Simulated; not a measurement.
Computed results, one entry a study.

Polarisability and absorbance of two-dimensional HfZrBr2 (model structure). The cell holds 4 atoms: 1 Hf, 1 Zr and 2 Br. Its edges and angles: a = 3.432 Å, b = 3.432 Å, c = 36.483 Å, α = 90.0°, β = 90.0°, γ = 120.0°. The Zr of the upper face replaced by Hf in a single layer of ZrBr; then relaxed. Vacuum lies along c. The calculation used DFT, PBE, plane-wave PAW, default files, scalar-relativistic, independent-particle optical response without local fields (and 2 further levels or steps), with response mesh 21×21×1, line width 0.15 eV, carrier damping 0.05 eV, cutoff 420 eV, Fermi-Dirac occupations, smearing width 0.05 eV, geometry relaxed in one of its runs. The gap on the path is 0 eV and the strongest absorbance peak is 4.33 eV. The peak absorbance is 19.0 %. It took 3 runs, 82 s in all on 4 threads of AMD EPYC 9R45, shared host (the runs of this entry). At this level (PBE, independent particles) the HfZrBr2 sheet is metallic or nearly so and absorbs 8.1 % of green light at normal incidence. In the base run the highest peak of the absorbance, the carriers’ rise at the lowest energies apart, is 19.0 % of normally incident light, at 4.33 eV (E ∥ x, up to 15 eV). Values taken over the cell's volume include its vacuum. The program's warnings: optics band completion and optics on partly filled bands. The Fermi-Dirac width of 0.05 eV acts as an electron temperature of 580 K in the carriers' term. The carriers' damping of 0.05 eV is typed, not computed; it shapes the response at the lowest energies. The run has no spin polarisation; magnetic order or correlation, untested here, could change the spectrum. Spin-orbit coupling is left out although heavy atoms are present.

```xyz
4
Lattice="3.4322 0.0000 0.0000 -1.7161 2.9723 0.0000 0.0000 0.0000 36.4826" Properties=species:S:1:pos:R:3
Hf    0.0000    0.0000   12.3817
Zr    0.0000    1.9816    9.9499
Br    0.0000    0.0000    8.0065
Br    0.0000    1.9816   14.3444
```

[Logs are printed without paths, hosts, clocks, repeated set-up lines and the standing remarks that a program may print on its own settings, such as how far it seeks lower states.]

[Hosts, paths, dates, database ids (printed as entryN), source tags and the programs' standing remarks are cut or masked in the printed files.]
